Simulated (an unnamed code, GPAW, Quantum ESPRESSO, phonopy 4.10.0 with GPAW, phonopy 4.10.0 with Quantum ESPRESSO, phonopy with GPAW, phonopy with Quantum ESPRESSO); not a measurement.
# RbBr (Pm-3m): phonons from several programs

Wanted: supercells of RbBr (Pm-3m) of one size, with several sources of forces.

Main program and level: Quantum ESPRESSO 7.5; DFT LDA, scalar-relativistic, plane waves, PseudoDojo norm-conserving pseudopotentials (first level).

Report form: the programs' logs are mostly left out.

### Step 1. The starting structure

It takes space group Pm-3m (No. 221, cubic). Conventional cell: a = 4.126 Å, b = 4.126 Å, c = 4.126 Å, α = 90.00°, β = 90.00°, γ = 90.00°. Nearest to Rb lie 8 Br at 3.57 Å. Br has 8 Rb at 3.57 Å nearest. Farther neighbours and most contacts between anions are not listed.

Coordinates:

```cif
data_structure
_symmetry_space_group_name_H-M 'P 1'
_symmetry_Int_Tables_number 1
_cell_length_a 4.1261
_cell_length_b 4.1261
_cell_length_c 4.1261
_cell_angle_alpha 90.000
_cell_angle_beta 90.000
_cell_angle_gamma 90.000
_cell_volume 70.24
loop_
_atom_site_label
_atom_site_type_symbol
_atom_site_fract_x
_atom_site_fract_y
_atom_site_fract_z
_atom_site_occupancy
Rb1 Rb 0.00000 0.00000 0.00000 1
Br2 Br 0.50000 0.50000 0.50000 1
```

### Step 2. A probe with smearing

A cheap run with smearing and empty bands tells whether the crystal has a gap, which sets the smearing width and the k meshes later on.

This step: DFT LDA, scalar-relativistic, plane waves, PAW; PAW set soft_1 (unnamed code).

File input.yaml:

```yaml
crystal:
  lattice:
    - [4.1260773, 0.0, 0.0]
    - [0.0, 4.1260773, 0.0]
    - [0.0, 0.0, 4.1260773]
  atoms:
    - { symbol: Rb, position: [0.0, 0.0, 0.0] }
    - { symbol: Br, position: [0.5, 0.5, 0.5] }
kpoints:
  mp_grid: { grid: [4, 4, 4] }
hamiltonian:
  xc: lda
  pseudopotentials: { kind: paw, paw: { folder: soft_1 }, xc_functional: pbe }
scf:
  occupations: { method: gaussian, width: 0.1 }
output:
  forces: true
  stress: true
  eigenvalues: true
```

Run with:

```sh
$ dft run input.yaml --threads 4 --pin off --max-ram 9216MiB --backend cpu --events-out ev --progress --plain --runs-dir out
```

It took 0.38 s on 4 threads of Arm Neoverse V1, shared host; peak memory 0.28 GiB.

Numbers from this step:

```
pressure          : -1.949 GPa
gap on the k-mesh : 3.671 eV
volume per atom   : 35.12 Å³
```

A gap of 3.7 eV opens on this mesh, so the crystal is taken as an insulator; the start stands at -1.9 GPa.

### Step 3. The level's own cell, Quantum ESPRESSO LDA

A level has its own equilibrium cell, which is sought here; levels that aren't relaxed below take the first one's cell. Plane waves with PseudoDojo NC potentials: the basis doesn't move with the atoms and converges with the cutoff.

This step: DFT LDA, scalar-relativistic, plane waves, PseudoDojo norm-conserving pseudopotentials (Quantum ESPRESSO 7.5).

File relax.py:

```python
import os
import numpy as np
from ase.io import read, write
from ase.calculators.espresso import Espresso, EspressoProfile
from ase.constraints import FixSymmetry
from ase.optimize import BFGS
from ase.filters import FrechetCellFilter

def calculator(label):
    return Espresso(profile=EspressoProfile(command='mpirun -n 4 pw.x -nk 4', pseudo_dir=os.path.abspath('pseudo')), directory=label,
                    pseudopotentials={'Rb': 'Rb.upf', 'Br': 'Br.upf'}, kpts=(6, 6, 6),
                    input_data=dict(ecutwfc=46.0, ecutrho=184.0, occupations='smearing', smearing='gaussian', degauss=0.002, conv_thr=1e-10,
                                    mixing_beta=0.7, electron_maxstep=200, tprnfor=True, tstress=True))

atoms = read('POSCAR')
atoms.set_constraint(FixSymmetry(atoms, symprec=1e-3))
atoms.calc = calculator('relax')
opt = BFGS(FrechetCellFilter(atoms), trajectory='relax.traj')
if not opt.run(fmax=0.002, steps=80):
    raise RuntimeError('relaxation not converged')
print('cell', atoms.cell.cellpar().round(4), 'volume per atom', round(atoms.get_volume() / len(atoms), 4))
```

File POSCAR:

```
Rb Br
 1.0000000000000000
     4.1260773000000004    0.0000000000000000    0.0000000000000000
     0.0000000000000000    4.1260773000000004    0.0000000000000000
     0.0000000000000000    0.0000000000000000    4.1260773000000004
 Rb  Br 
   1   1
Direct
  0.0000000000000000  0.0000000000000000  0.0000000000000000
  0.5000000000000000  0.5000000000000000  0.5000000000000000
```

Run with:

```sh
$ python relax.py
```

Step by step:

| step | energy less that of the first step (eV) | volume (Å³) |
| --- | --- | --- |
| 1 | 0.0000 | 70.24 |
| 2 | -0.0078 | 69.59 |
| 3 | -0.0514 | 60.89 |
| 4 | -0.0542 | 62.67 |
| 5 | -0.0543 | 62.41 |

| conventional cell, symmetrised | before | after | change |
| --- | --- | --- | --- |
| a (Å) | 4.126 | 3.967 | -3.9 % |
| b (Å) | 4.126 | 3.967 | -3.9 % |
| c (Å) | 4.126 | 3.967 | -3.9 % |
| volume (Å³/atom) | 35.12 | 31.20 | -11.2 % |

The relaxed structure:

```cif
data_structure
_symmetry_space_group_name_H-M 'P 1'
_symmetry_Int_Tables_number 1
_cell_length_a 3.9665
_cell_length_b 3.9665
_cell_length_c 3.9665
_cell_angle_alpha 90.000
_cell_angle_beta 90.000
_cell_angle_gamma 90.000
_cell_volume 62.41
loop_
_atom_site_label
_atom_site_type_symbol
_atom_site_fract_x
_atom_site_fract_y
_atom_site_fract_z
_atom_site_occupancy
Rb1 Rb 0.00000 0.00000 0.00000 1
Br2 Br 0.50000 0.50000 0.50000 1
```

Worked out from the results:

```
volume per atom : 31.20 Å³
```

The cutoff is raised for this step, since the stress converges more slowly than the forces and a low one would shrink the cell.

### Step 4. Displaced cells, Quantum ESPRESSO LDA (own cell)

Moving one atom of a 2×2×2 supercell by 0.01 Å and reading all forces gives a row of force constants; symmetry keeps the number of cells small.

File forces.py:

```python
import os
import numpy as np
from ase.io import read, write
from ase.calculators.espresso import Espresso, EspressoProfile
from glob import glob

def calculator(label):
    return Espresso(profile=EspressoProfile(command='mpirun -n 4 pw.x -nk 4', pseudo_dir=os.path.abspath('pseudo')), directory=label,
                    pseudopotentials={'Rb': 'Rb.upf', 'Br': 'Br.upf'}, kpts=(3, 3, 3),
                    input_data=dict(ecutwfc=36.0, ecutrho=144.0, occupations='smearing', smearing='gaussian', degauss=0.002, conv_thr=1e-10,
                                    mixing_beta=0.7, electron_maxstep=200, tprnfor=True, tstress=False))

forces = []
for name in sorted(glob('POSCAR-*')):
    atoms = read(name, format='vasp')
    atoms.calc = calculator(name.replace('POSCAR', 'disp'))
    forces.append(atoms.get_forces())
    print(name, 'energy', round(atoms.get_potential_energy(), 6), 'eV  largest force', round(float(abs(forces[-1]).max()), 5), 'eV/A', flush=True)
np.save('forces.npy', np.array(forces))
```

File POSCAR:

```
Rb Br
 1.0000000000000000
     3.9665164000000002    0.0000000000000000    0.0000000000000000
     0.0000000000000000    3.9665164000000002    0.0000000000000000
     0.0000000000000000    0.0000000000000000    3.9665164000000002
 Rb  Br 
   1   1
Direct
  0.0000000000000000  0.0000000000000000  0.0000000000000000
  0.5000000000000000  0.5000000000000000  0.5000000000000000
```

File displace.py:

```python
import phonopy
from phonopy.interface.calculator import read_crystal_structure, write_supercells_with_displacements

cell, info = read_crystal_structure('POSCAR', interface_mode='vasp')
ph = phonopy.Phonopy(cell, supercell_matrix=[2, 2, 2], primitive_matrix='P')
ph.generate_displacements(distance=0.01)
write_supercells_with_displacements('vasp', ph.supercell, ph.supercells_with_displacements)
ph.save('phonopy_disp.yaml')
print(len(ph.supercells_with_displacements), 'displaced supercells of', len(ph.supercell), 'atoms')
```

Run with:

```sh
$ python displace.py
$ python forces.py
```

The largest force components lie between 0.017 and 0.019 eV/Å.

### Step 5. Force constants by phonopy, Quantum ESPRESSO LDA (own cell)

Forces over shifts give the constants, symmetry fills in the rest, and the drift of the forces is removed so that the acoustic modes vanish at Γ. Only wavevectors that fit the supercell are exact.

File phonons.py:

```python
import numpy as np
import phonopy

ph = phonopy.load('phonopy_disp.yaml', produce_fc=False, is_nac=False)
f = np.load('forces.npy')
ph.forces = f - f.mean(axis=1, keepdims=True)
ph.produce_force_constants()
ph.symmetrize_force_constants()
ph.run_mesh([2, 2, 2], is_gamma_center=True)
for q, w, x in zip(ph.mesh.qpoints, ph.mesh.weights, ph.mesh.frequencies):
    print('q', np.round(q, 4), 'weight', w, 'THz', np.round(x, 3))
ph.run_mesh([15, 15, 15], is_gamma_center=True)
ph.run_thermal_properties(temperatures=[100, 300], cutoff_frequency=0.05)
for t, F, S, C in zip(*ph.thermal_properties.thermal_properties):
    print(f'T {t:.0f} K  F {F:.3f} kJ/mol  S {S:.3f} J/K/mol  Cv {C:.3f} J/K/mol')
```

Run with:

```sh
$ python phonons.py
```

Worked out from the results:

- share of modes beyond 3i cm⁻¹ on the dense interpolated mesh: 0
- mean frequency: 75 cm⁻¹
- Debye temperature (second moment): 144 K
- logarithmic mean frequency: 72.2 cm⁻¹
- lowest frequency on the path: 0 cm⁻¹
- highest optical zone-centre mode (no LO-TO term): 88.58 cm⁻¹
- lowest optical zone-centre mode: 88.58 cm⁻¹
- lowest mode on the q mesh (acoustic ones at the zone centre apart): 53.63 cm⁻¹
- zero-point energy per atom: 13.95 meV
- heat capacity at 300 K: 24.66 J/(mol atoms K)
- vibrational entropy at 300 K: 51.55 J/(mol atoms K)

No LO-TO term; unit eigenvectors of the mass-weighted matrix. Modes at Γ, with each element's share of the kinetic energy:

| mode | frequency (cm⁻¹) | symmetry | Rb % | Br % |
| --- | --- | --- | --- | --- |
| 1 | 0.0 | T1u | 52 | 48 |
| 2 | 0.0 | T1u | 52 | 48 |
| 3 | 0.0 | T1u | 52 | 48 |
| 4 | 88.6 | T1u | 48 | 52 |
| 5 | 88.6 | T1u | 48 | 52 |
| 6 | 88.6 | T1u | 48 | 52 |

Displacements in mode 6 (88.6 cm⁻¹), the largest set to 1:
```
Rb1 -0.93  0.00  0.00
Br2  1.00  0.00  0.00
```

Frequencies (cm⁻¹) at each irreducible wavevector; negative means imaginary. Frequencies by wavevector:

| q (fractions) | star | mode 1 | mode 2 | mode 3 | mode 4 | mode 5 | mode 6 |
| --- | --- | --- | --- | --- | --- | --- | --- |
| 0 0 0 | 1 | 0 | 0 | 0 | 88.58 | 88.58 | 88.58 |
| -0.5 0 0 | 3 | 57.65 | 57.65 | 64.86 | 64.86 | 103.9 | 104.2 |
| -0.5 -0.5 0 | 3 | 53.63 | 58.75 | 64.6 | 64.6 | 104.8 | 104.8 |
| -0.5 -0.5 -0.5 | 1 | 79.72 | 79.72 | 79.72 | 91.8 | 91.8 | 91.8 |

Phonopy, no LO-TO term. The phonon branches at the labelled points (cm⁻¹):

| point | branch 1 | branch 2 | branch 3 | branch 4 | branch 5 | branch 6 |
| --- | --- | --- | --- | --- | --- | --- |
| Γ | 0 | 0 | 0 | 89 | 89 | 89 |
| halfway | 32 | 32 | 68 | 81 | 81 | 101 |
| X | 58 | 58 | 65 | 65 | 104 | 104 |
| halfway | 56 | 62 | 64 | 70 | 101 | 103 |
| M | 54 | 59 | 65 | 65 | 105 | 105 |
| halfway | 41 | 54 | 75 | 78 | 84 | 101 |
| Γ | 0 | 0 | 0 | 89 | 89 | 89 |
| halfway | 58 | 58 | 70 | 84 | 93 | 93 |
| R | 80 | 80 | 80 | 92 | 92 | 92 |
| halfway | 62 | 66 | 70 | 78 | 97 | 100 |
| X | 58 | 58 | 65 | 65 | 104 | 104 |
| jump to R | 80 | 80 | 80 | 92 | 92 | 92 |
| halfway | 68 | 70 | 70 | 77 | 100 | 100 |
| M | 54 | 59 | 65 | 65 | 105 | 105 |

Phonopy on the run's constants, 15x15x15 mesh, Gaussian sigma 2.0 cm-1. Table of phonon density of states by wavenumber; read off at these points; values in 1/cm⁻¹/cell:

| wavenumber (cm⁻¹) | Br | Rb |
| --- | --- | --- |
| -5.0 | 1.2e-6 | 1.2e-6 |
| 0.0 | 8.8e-5 | 9.0e-5 |
| 5.0 | 6.5e-5 | 6.9e-5 |
| 10.0 | 4.6e-4 | 4.9e-4 |
| 15.0 | 5.5e-4 | 6.1e-4 |
| 20.0 | 0.00181 | 0.00198 |
| 25.0 | 0.00332 | 0.00372 |
| 30.0 | 0.00387 | 0.00452 |
| 35.0 | 0.00569 | 0.00691 |
| 40.0 | 0.00942 | 0.0118 |
| 45.0 | 0.0128 | 0.0180 |
| 50.0 | 0.0173 | 0.0306 |
| 55.0 | 0.0202 | 0.0607 |
| 60.0 | 0.0340 | 0.0614 |
| 65.0 | 0.0738 | 0.0775 |
| 66.0 | 0.0780 | 0.0801 |
| 66.8 | 0.0780 | 0.0803 |
| 70.0 | 0.0647 | 0.0697 |
| 75.0 | 0.0469 | 0.0512 |
| 80.0 | 0.0421 | 0.0308 |
| 85.0 | 0.0457 | 0.0266 |
| 90.0 | 0.0305 | 0.0165 |
| 95.0 | 0.0548 | 0.0382 |
| 100.0 | 0.0821 | 0.0580 |
| 101.1 | 0.0875 | 0.0592 |
| 101.9 | 0.0882 | 0.0576 |
| 105.0 | 0.0512 | 0.0321 |
| 110.0 | 9.7e-4 | 7.2e-4 |
| 115.0 | 0 | 0 |

Harmonic thermodynamic functions per atom, summed by phonopy over a mesh off the zone centre; melting is ignored. Thermodynamic functions:

| T (K) | F_vib (meV/atom) | S (J/mol-atom/K) | C_V (J/mol-atom/K) |
| --- | --- | --- | --- |
| 0 | 13.95 | 0 | 0 |
| 50 | 12 | 11.21 | 17.08 |
| 100 | 2.3 | 25.24 | 22.55 |
| 200 | -33.22 | 41.61 | 24.31 |
| 300 | -81.83 | 51.55 | 24.66 |
| 400 | -139.1 | 58.66 | 24.78 |
| 500 | -202.9 | 64.2 | 24.84 |
| 600 | -271.8 | 68.73 | 24.87 |
| 700 | -345.1 | 72.56 | 24.89 |
| 800 | -422.1 | 75.89 | 24.9 |
| 900 | -502.3 | 78.82 | 24.91 |
| 1000 | -585.4 | 81.45 | 24.92 |

The lowest mode on the 2×2×2 mesh, acoustic ones at Γ apart, lies at 54 cm⁻¹.

### Step 6. Relaxing the cell, GPAW LDA

A level has its own equilibrium cell, which is sought here; levels that aren't relaxed below take the first one's cell. Plane waves don't move with the atoms and converge with the cutoff; the PAW setups add fixed atomic parts.

This step: DFT LDA, scalar-relativistic, plane waves, GPAW PAW setups (GPAW 26.7.0).

File relax.py:

```python
import os
import numpy as np
from ase.io import read, write
from gpaw import GPAW, PW, FermiDirac
from ase.constraints import FixSymmetry
from ase.optimize import BFGS
from ase.filters import FrechetCellFilter

def calculator(label):
    return GPAW(mode=PW(650), xc='LDA', kpts={'size': (6, 6, 6), 'gamma': True}, occupations=FermiDirac(0.01),
                convergence={'forces': 1e-4, 'density': 1e-7}, maxiter=200, txt=label + '.txt')

atoms = read('POSCAR')
atoms.set_constraint(FixSymmetry(atoms, symprec=1e-3))
atoms.calc = calculator('relax')
opt = BFGS(FrechetCellFilter(atoms), trajectory='relax.traj')
if not opt.run(fmax=0.002, steps=80):
    raise RuntimeError('relaxation not converged')
print('cell', atoms.cell.cellpar().round(4), 'volume per atom', round(atoms.get_volume() / len(atoms), 4))
```

POSCAR is that of step 4.

Run with:

```sh
$ mpirun -n 4 gpaw python relax.py
```

Little changed from the start: no atom moved by 0.005 Å and no cell edge by 0.1 %.

Numbers from this step:

| Property | Result |
| --- | --- |
| volume per atom | 31.28 Å³ |

Its volume is 0.2 % above that of the first level. The cutoff is raised for this step, since the stress converges more slowly than the forces and a low one would shrink the cell.

### Step 7. Forces on displaced supercells, GPAW LDA (own cell)

File forces.py:

```python
import os
import numpy as np
from ase.io import read, write
from gpaw import GPAW, PW, FermiDirac
from glob import glob
from ase.parallel import parprint, world

def calculator(label):
    return GPAW(mode=PW(500), xc='LDA', kpts={'size': (3, 3, 3), 'gamma': True}, occupations=FermiDirac(0.01),
                convergence={'forces': 1e-4, 'density': 1e-7}, maxiter=200, txt=label + '.txt')

forces = []
for name in sorted(glob('POSCAR-*')):
    atoms = read(name, format='vasp')
    atoms.calc = calculator(name.replace('POSCAR', 'disp'))
    forces.append(atoms.get_forces())
    parprint(name, 'energy', round(atoms.get_potential_energy(), 6), 'eV  largest force', round(float(abs(forces[-1]).max()), 5), 'eV/A', flush=True)
if world.rank == 0:
    np.save('forces.npy', np.array(forces))
```

File POSCAR:

```
Rb Br
 1.0000000000000000
     3.9697903000000010    0.0000000000000000    0.0000000000000000
     0.0000000000000000    3.9697903000000010    0.0000000000000000
     0.0000000000000000    0.0000000000000000    3.9697903000000010
 Rb  Br 
   1   1
Direct
  0.0000000000000000  0.0000000000000000  0.0000000000000000
  0.5000000000000000  0.5000000000000000  0.5000000000000000
```

displace.py is that of step 4.

Run with:

```sh
$ python displace.py
$ mpirun -n 4 gpaw python forces.py
```

Numbers from this step:

* net force left over, by displaced cell: 0, 0 eV/Å

The largest force components lie between 0.017 and 0.019 eV/Å.

### Step 8. From forces to phonons, GPAW LDA (own cell)

phonons.py is that of step 5.

Run with:

```sh
$ python phonons.py
```

Worked out from the results:

- mean frequency: 75.4 cm⁻¹
- Debye temperature (second moment): 145 K
- logarithmic mean frequency: 72.5 cm⁻¹
- highest optical zone-centre mode (no LO-TO term): 89.02 cm⁻¹
- lowest optical zone-centre mode: 89.02 cm⁻¹
- lowest mode on the q mesh (acoustic ones at the zone centre apart): 54 cm⁻¹
- zero-point energy per atom: 14.02 meV
- vibrational entropy at 300 K: 51.44 J/(mol atoms K)

No LO-TO term; unit eigenvectors of the mass-weighted matrix. The modes at Γ (shares of kinetic energy by element, %):

| mode | frequency (cm⁻¹) | symmetry | Rb % | Br % |
| --- | --- | --- | --- | --- |
| 1 | 0.0 | T1u | 52 | 48 |
| 2 | 0.0 | T1u | 52 | 48 |
| 3 | 0.0 | T1u | 52 | 48 |
| 4 | 89.0 | T1u | 48 | 52 |
| 5 | 89.0 | T1u | 48 | 52 |
| 6 | 89.0 | T1u | 48 | 52 |

Frequencies (cm⁻¹) at each irreducible wavevector; negative means imaginary. Frequencies by wavevector:

| q (fractions) | star | mode 1 | mode 2 | mode 3 | mode 4 | mode 5 | mode 6 |
| --- | --- | --- | --- | --- | --- | --- | --- |
| 0 0 0 | 1 | 0 | 0 | 0 | 89.02 | 89.02 | 89.02 |
| -0.5 0 0 | 3 | 57.96 | 57.96 | 65.1 | 65.1 | 104.2 | 104.8 |
| -0.5 -0.5 0 | 3 | 54 | 59.04 | 64.79 | 64.79 | 105.4 | 105.4 |
| -0.5 -0.5 -0.5 | 1 | 80.07 | 80.07 | 80.07 | 92.18 | 92.18 | 92.18 |

(Part 1 of 2 ends here.)

[Host names and launcher messages were left out of these logs when they were recorded.]

[Logs are printed without paths, hosts, clocks, repeated set-up lines and the standing remarks that a program may print on its own settings, such as how far it seeks lower states.]

[Hosts, paths, dates, database ids (printed as entryN), source tags and the programs' standing remarks are cut or masked in the printed files.]
